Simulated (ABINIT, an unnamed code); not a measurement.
# GaN (F-43m): Bethe-Salpeter spectra with ABINIT, part 3 of 3

Aim: the absorption spectrum of GaN (F-43m) with electron-hole interaction, and what each part of the kernel does.

ABINIT 10.8.3.22 (patched build) and the unnamed code; LDA and many-body steps on it, plane waves. Known limits of the many-body steps: not at the basis limit; exchange with frozen shells missing; no spin-orbit coupling; coarse k mesh; bindings not settled in the k mesh.

So far. Step 9 (Dielectric constant by perturbation theory): The field response gives a mean ε∞ of 5.97, which the model screening below takes as its input. Step 11 (Empty states on the mesh, 6×6×6 mesh, 23 bands): On this mesh the gap is 2.025 eV.

## (13) Empty states on the mesh, 8×8×8 mesh, 23 bands

This step: DFT, LDA, plane waves, norm-conserving pseudopotentials.

run.abi

```
acell 3*1.0 Angstrom
rprim 
  0.000000000000 2.253500607500 2.253500607500
  2.253500607500 0.000000000000 2.253500607500
  2.253500607500 2.253500607500 0.000000000000
ntypat 2
znucl 31 7
natom 2
typat 1 2
xred 
  0.000000000000 0.000000000000 0.000000000000
  0.750000000000 0.750000000000 0.750000000000
pp_dirpath "pseudos"
pseudos "Ga.upf, N.upf"
ecut 36
ngkpt 8 8 8
nshiftk 1
shiftk 0.11 0.21 0.31
kptopt 3
chksymbreak 0
iscf -2
irdden 1
istwfk *1
nband 23
nbdbuf 4
tolwfr 1e-09
nstep 60
prtvol 0
indata_prefix "in"
outdata_prefix "out"
tmpdata_prefix "tmp"
```

Started as:

```console
$ abinit run.abi > log
```

Numbers of over 12 decimals in the logs are rounded to 6 here.

What it wrote:

```text
.Version 10.8.3.22 of ABINIT. v10.8.2 released Aug 2026.

 Symmetries : space group F-4 3 m (#216); Bravais cF (face-center cubic)
[... echo of the input left out ...]
== DATASET  1 ==================================================================
-   mpi_nproc: 1, omp_nthreads: -1 (-1 if OMP is not activated)

--- !DatasetInfo
iteration_state: {dtset: 1, }
dimensions: {natom: 2, nkpt: 512, mband: 23, nsppol: 1, nspinor: 1, nspden: 1, mpw: 1620, }
cutoff_energies: {ecut:  36.0, pawecutdg:  -1.0, }
[...]
-0.39749   -0.31909   -0.31906   -0.31900   -0.30777   -0.30773    0.17654    0.18110
   0.18169    0.25228    0.55260    0.55611    0.55637    0.82060    0.84910    0.86428
   0.87100    0.91243    0.92666    1.01885    1.37498    1.37580    1.37700
 prteigrs : prtvol=0 or 1, do not print more k-points.

== END DATASET(S) ==============================================================
================================================================================

 -outvars: echo values of variables after computation  --------
            nband          23
             nkpt         512
          spgroup         216
 [... the other variables as echoed above ...]

 Calculation completed.
```

This step gave:

| Quantity | Value |
| --- | --- |
| gap | 1.921 eV |
| k of the valence top | 0.0138, 0.0263, 0.0388 |
| k of the conduction bottom | 0.0138, 0.0263, 0.0388 |
| least direct gap | 1.921 eV |
| k points computed | 512 |
| lowest point of the top converged band, above the valence top | 20.27 eV |

On this mesh the gap is 1.921 eV.

## (14) Denser, shifted k mesh (8×8×8)

This step: Bethe-Salpeter equation on LDA with a scissors shift, plane waves, norm-conserving pseudopotentials.

run.abi: that of step 13 with these lines changed.

```diff
@@ -20,10 +20,23 @@
 chksymbreak 0
-iscf -2
+istwfk *1
+occopt 1
+irdwfk 1
+optdriver 99
+bs_calctype 1
+mbpt_sciss 0.475 eV
+bs_loband 7
+nband 11
+bs_exchange_term 1
+bs_coulomb_term 21
+bs_coupling 0
+bs_algorithm 2
+bs_freq_mesh 0 8 0.05 eV
+zcut 0.15 eV
+ecuteps 3
+ecutwfn 18
+inclvkb 2
+mdf_epsinf 5.97
 irdden 1
-istwfk *1
-nband 23
-nbdbuf 4
-tolwfr 1e-09
-nstep 60
-prtvol 0
+bs_haydock_niter 300
+bs_haydock_tol -0.02 0
 indata_prefix "in"
```

Started as:

```console
$ abinit run.abi > log
```

What it wrote:

```text
.Version 10.8.3.22 of ABINIT. v10.8.2 released Aug 2026.

 Symmetries : space group F-4 3 m (#216); Bravais cF (face-center cubic)
[... echo of the input left out ...]
== DATASET  1 ==================================================================
-   mpi_nproc: 1, omp_nthreads: -1 (-1 if OMP is not activated)

--- !DatasetInfo
iteration_state: {dtset: 1, }
dimensions: {natom: 2, nkpt: 512, mband: 11, nsppol: 1, nspinor: 1, nspden: 1, mpw: 575, }
cutoff_energies: {ecut:  18.0, pawecutdg:  -1.0, }
[...]
0.0500   5.2920   0.0030   4.9490   0.0020   5.7744   0.0037
   0.1000   5.2935   0.0061   4.9499   0.0040   5.7763   0.0075
[...]
0.4000   5.3240   0.0252   4.9701   0.0164   5.8140   0.0310
   0.4500   5.3329   0.0287   4.9758   0.0186   5.8249   0.0352

== END DATASET(S) ==============================================================
================================================================================

 -outvars: echo values of variables after computation  --------
           etotal      0.0000000000E+00
            nband          11
             nkpt         512
          spgroup         216
 [... the other variables as echoed above ...]

 Calculation completed.
```

This step gave:

| Quantity | Value |
| --- | --- |
| direct gap of the transition levels | 2.396 eV |
| transitions in the window | 3072 |
| Coulomb term of one mesh cell | 0.3018 eV |

Mean over the three Cartesian directions of q; broadening 0.15 eV; transition window only. Limits: finite bands, cutoff and mesh; exchange with frozen shells missing; no spin-orbit coupling; exciton not shown settled in the k mesh. Table of ε₂ by photon energy; read off at these points:

```tsv
photon energy (eV)	BSE	no electron-hole interaction	Kohn-Sham, no shift
0.00	0	0	0
0.20	0.0149	0.00797	0.0121
0.40	0.0307	0.0163	0.0249
0.60	0.0484	0.0252	0.0395
0.80	0.0694	0.0353	0.0576
1.00	0.0963	0.0472	0.0819
1.20	0.134	0.0621	0.119
1.40	0.195	0.0823	0.189
1.60	0.311	0.113	0.361
1.80	0.618	0.165	0.997
2.00	1.78	0.282	1.62
2.10	2.55	0.407	1.18
2.20	2.24	0.656	0.776
2.40	1.09	1.72	0.586
2.60	1.03	1.07	1.03
2.80	2.18	0.590	1.69
3.00	2.85	0.772	1.74
3.20	3.10	1.63	2.13
3.35	3.44	1.64	2.11
3.40	3.40	1.66	2.09
3.60	2.88	2.02	1.64
3.80	2.44	2.11	1.67
4.00	2.70	1.81	1.70
4.20	3.02	1.67	1.86
4.40	4.05	1.68	2.50
4.60	4.89	1.69	2.80
4.80	4.95	2.35	3.05
5.00	4.85	2.69	2.76
5.20	5.51	3.06	3.52
5.40	7.48	2.74	4.66
5.50	8.11	2.83	4.96
5.60	7.94	3.19	4.92
5.80	6.59	4.33	4.50
6.00	7.34	5.00	5.42
6.20	9.88	4.52	6.79
6.40	9.01	4.85	7.63
6.60	7.91	6.36	8.56
6.70	7.86	6.95	8.81
6.80	7.39	7.49	8.28
7.00	5.89	8.02	7.53
7.15	5.92	8.84	8.00
7.20	6.06	8.72	8.09
7.40	5.95	7.60	7.43
7.60	4.88	7.93	6.98
7.80	4.94	7.89	6.54
```

## (15) Two recursion steps

run.abi: that of step 14 with these lines changed.

```diff
@@ -15,6 +15,6 @@
 ecut 36
-ngkpt 8 8 8
+ngkpt 4 4 4
 nshiftk 1
-shiftk 0.11 0.21 0.31
-kptopt 3
+shiftk 0 0 0
+kptopt 1
 chksymbreak 0
@@ -29,14 +29,12 @@
 bs_exchange_term 1
-bs_coulomb_term 21
+bs_coulomb_term 11
 bs_coupling 0
 bs_algorithm 2
-bs_freq_mesh 0 8 0.05 eV
+bs_freq_mesh 0 5 0.05 eV
 zcut 0.15 eV
-ecuteps 3
+ecuteps 4
 ecutwfn 18
 inclvkb 2
-mdf_epsinf 5.97
-irdden 1
-bs_haydock_niter 300
-bs_haydock_tol -0.02 0
+irdscr 1
+bs_haydock_niter 2
 indata_prefix "in"
```

Started as:

```console
$ abinit run.abi > log
```

What it wrote:

```text
.Version 10.8.3.22 of ABINIT. v10.8.2 released Aug 2026.

 Symmetries : space group F-4 3 m (#216); Bravais cF (face-center cubic)
[... echo of the input left out ...]
== DATASET  1 ==================================================================
-   mpi_nproc: 1, omp_nthreads: -1 (-1 if OMP is not activated)

--- !DatasetInfo
iteration_state: {dtset: 1, }
dimensions: {natom: 2, nkpt: 8, mband: 11, nsppol: 1, nspinor: 1, nspden: 1, mpw: 588, }
cutoff_energies: {ecut:  18.0, pawecutdg:  -1.0, }
electrons: {nelect:   1.80000000E+01, charge:   0.00000000E+00, occopt:   1.00000000E+00, tsmear:   1.00000000E-02, }

 Exciton: Calculation of dielectric properties by solving the Bethe-Salpeter equation
 in frequency domain and reciprocal space on a transitions basis set.
 Based on a program developed by L. Reining, V. Olevano, F. Sottile,
 S. Albrecht, and G. Onida. Incorporated in ABINIT by M. Giantomassi.

.Using double precision arithmetic ; gwpc =  8

[... cell and pseudopotentials left out ...]
--------------------------------------------------------------------------------

 ==== K-mesh for the wavefunctions ====
 Number of points in the irreducible wedge :     8
[... list of points left out ...]
 Together with 24 symmetry operations and time-reversal symmetry
 yields    64 points in the full Brillouin Zone.

 ==== Q-mesh for the screening function ====
 Number of points in the irreducible wedge :     8
[... list of points left out ...]
 Together with 24 symmetry operations and time-reversal symmetry
 yields    64 points in the full Brillouin Zone.

 vcoul_init : cutoff-mode = AUXILIARY_FUNCTION
 q-points for optical limit:   1
     1)      0.000010    0.000020    0.000030
 setmesh: FFT mesh size selected  =    18x   18x   18
[...]
q = (  0.782611  0.000000  0.000000) [r.l.u.]
 q = (  0.000000  0.782611  0.000000) [r.l.u.]
 q = (  0.000000  0.000000  0.782611) [r.l.u.]
 q = (  0.000000  0.677761  0.677761) [r.l.u.]
 q = (  0.677761  0.000000  0.677761) [r.l.u.]
 q = (  0.677761  0.677761  0.000000) [r.l.u.]
 Number of electrons calculated from density =   17.8421; Expected =   18.0000
 average of density, n =  0.115517
 r_s =    1.2738
 omega_plasma =   32.7853 [eV]

. Writing resonant excitonic Hamiltonian on file out_BSR; file size=   0.00 [Gb].
 Writing KS-RPA macroscopic dielectric function without local fields to file: out_RPA_NLF_MDF
 Writing GW-RPA macroscopic dielectric function without local fields to file: out_GW_NLF_MDF
 WARNING: Haydock algorithm did not converge within   2.00E-02 after 2 iterations.
 WARNING: Haydock algorithm did not converge within   2.00E-02 after 2 iterations.
 WARNING: Haydock algorithm did not converge within   2.00E-02 after 2 iterations.
 WARNING: Haydock algorithm did not converge within   2.00E-02 after 2 iterations.
 WARNING: Haydock algorithm did not converge within   2.00E-02 after 2 iterations.
 WARNING: Haydock algorithm did not converge within   2.00E-02 after 2 iterations.
 Writing EXC Macroscopic dielectric function to file: out_EXC_MDF

 Macroscopic dielectric function:
 omega [eV] <KS_RPA_nlf>  <GW_RPA_nlf>  <BSE>
   0.0000   9.1133   0.0000   8.0600   0.0000  16.8572   0.0000
   0.0500   9.1162   0.0184   8.0615   0.0096  16.9406   0.4281
   0.1000   9.1252   0.0371   8.0663   0.0193  17.1998   0.9066
[...]
0.4000   9.3134   0.1618   8.1638   0.0814  20.8505  12.0217
   0.4500   9.3696   0.1868   8.1924   0.0930  18.9267  17.1749

== END DATASET(S) ==============================================================
================================================================================

 -outvars: echo values of variables after computation  --------
           etotal      0.0000000000E+00
            nband          11
             nkpt           8
          spgroup         216
 [... the other variables as echoed above ...]

 Calculation completed.
```

The run ended normally, though the input holds a fault or crude settings.

The fault put into this input: two recursion steps.

## (16) The runs together

```tsv
run	mesh	transitions	broadening (eV)	direct gap (eV)	lowest state (eV)	binding (eV)	mesh cell's term (eV)	tallest peak (eV)	height
excitons	4×4×4	384	0.15	2.245	1.883	0.362	0.385	4.55	25.1
triplet (no exchange term)	4×4×4	384	0.15	2.245	1.836	0.409	0.385	-	-
beyond Tamm-Dancoff	4×4×4	384	0.15	2.245	1.880	0.365	0.385	4.55	24.5
RPA with local fields (no direct term)	4×4×4	384	0.15	2.245	-	-	-	7.80	25.9
model screening	4×4×4	384	0.15	2.245	-	-	0.604	4.35	25.3
denser, shifted k mesh (6×6×6)	6×6×6	1296	0.15	2.501	-	-	0.402	6.25	9.47
denser, shifted k mesh (8×8×8)	8×8×8	3072	0.15	2.396	-	-	0.302	6.20	9.88
```

## (17) Results

| Quantity | Value |
| --- | --- |
| excitons | lowest state 1.883 eV (not settled in the k mesh) |
| triplet (no exchange term) | lowest state 1.836 eV (not settled in the k mesh) |
| beyond Tamm-Dancoff | lowest state 1.880 eV (not settled in the k mesh) |
| RPA with local fields (no direct term) | tallest peak 7.8 eV |
| model screening | tallest peak 4.3 eV |
| denser, shifted k mesh (6×6×6) | tallest peak 6.2 eV |
| denser, shifted k mesh (8×8×8) | tallest peak 6.2 eV |

In words: On the 4×4×4 mesh the lowest exciton lies at 1.883 eV, 0.362 eV below the direct gap; one cell of the mesh carries a screened Coulomb term of 0.38 eV, so this binding is not shown settled. Triplet (no exchange term), against «excitons (4×4×4)»: the lowest state moves by −0.047 eV (keys changed: bs_exchange_term and bs_freq_mesh). Triplets are dark. Beyond Tamm-Dancoff, against «excitons (4×4×4)»: the lowest state stays within 0.01 eV (keys changed: bs_coupling and bs_freq_mesh). RPA with local fields (no direct term), against «excitons (4×4×4)»: the tallest peak goes from 4.55 eV to 7.80 eV (keys changed: bs_coulomb_term, bs_algorithm, bs_haydock_niter and bs_haydock_tol). Model screening, against «excitons (4×4×4)»: the tallest peak goes from 4.55 eV to 4.35 eV (keys changed: bs_coulomb_term, bs_algorithm, irdscr, mdf_epsinf, irdden, bs_haydock_niter and bs_haydock_tol). Denser, shifted k mesh (6×6×6), against «model screening (4×4×4)»: the tallest peak goes from 4.35 eV to 6.25 eV (keys changed: ngkpt, shiftk, kptopt, bs_freq_mesh and ecuteps). Denser, shifted k mesh (8×8×8), against «denser, shifted k mesh (6×6×6)»: the tallest peak goes from 6.25 eV to 6.20 eV (keys changed: ngkpt and bs_freq_mesh). For «beyond Tamm-Dancoff» the program prints the energy to 0.01 eV alone, so further digits and smaller shifts mean nothing. A rigid shift treats all transitions alike. In the G0W0 table the openings from the upper filled bands to the empty bands at the same k run from +0.48 to +0.58 eV (median +0.58), where the shift is +0.47 eV, so peaks stand off by such differences. Lines within a few meV of each other can be one level split by numerical noise, or distinct levels. Screening is static and electronic alone, and only transitions inside the band window count. The 4×4×4 mesh is coarse for this cell, which bears on the long-range parts of exchange and screening. The norm-conserving file of at least one element keeps a d shell over frozen s and p shells of the same row. Exchange with those shells is missing from the self-energy, an error of 0.3 to 0.9 eV in cases checked, whose sign depends on which edge lies on those atoms. The many-body steps are scalar-relativistic: spin-orbit coupling is not in them.

[Paths, hosts, dates, memory and timing lines, banners, echoed tables and standing remarks are left out of the program output.]

[Logs are printed without paths, hosts, clocks, repeated set-up lines and the standing remarks that a program may print on its own settings, such as how far it seeks lower states.]

[Runs of the session that timed out or met a known fault of the program may be left out.]

[Hosts, paths, dates, database ids (printed as entryN), source tags and the programs' standing remarks are cut or masked in the printed files.]

[G0W0 gaps are taken among the corrected bands and points alone; a level outside them can change the order at an edge.]

[Where the unnamed code stands beside ABINIT at settings called matched, ABINIT's density can come from a denser mesh and the files from another edition; pairs whose starting gaps differed by over 0.03 eV were left out, so agreement reads better than it is.]
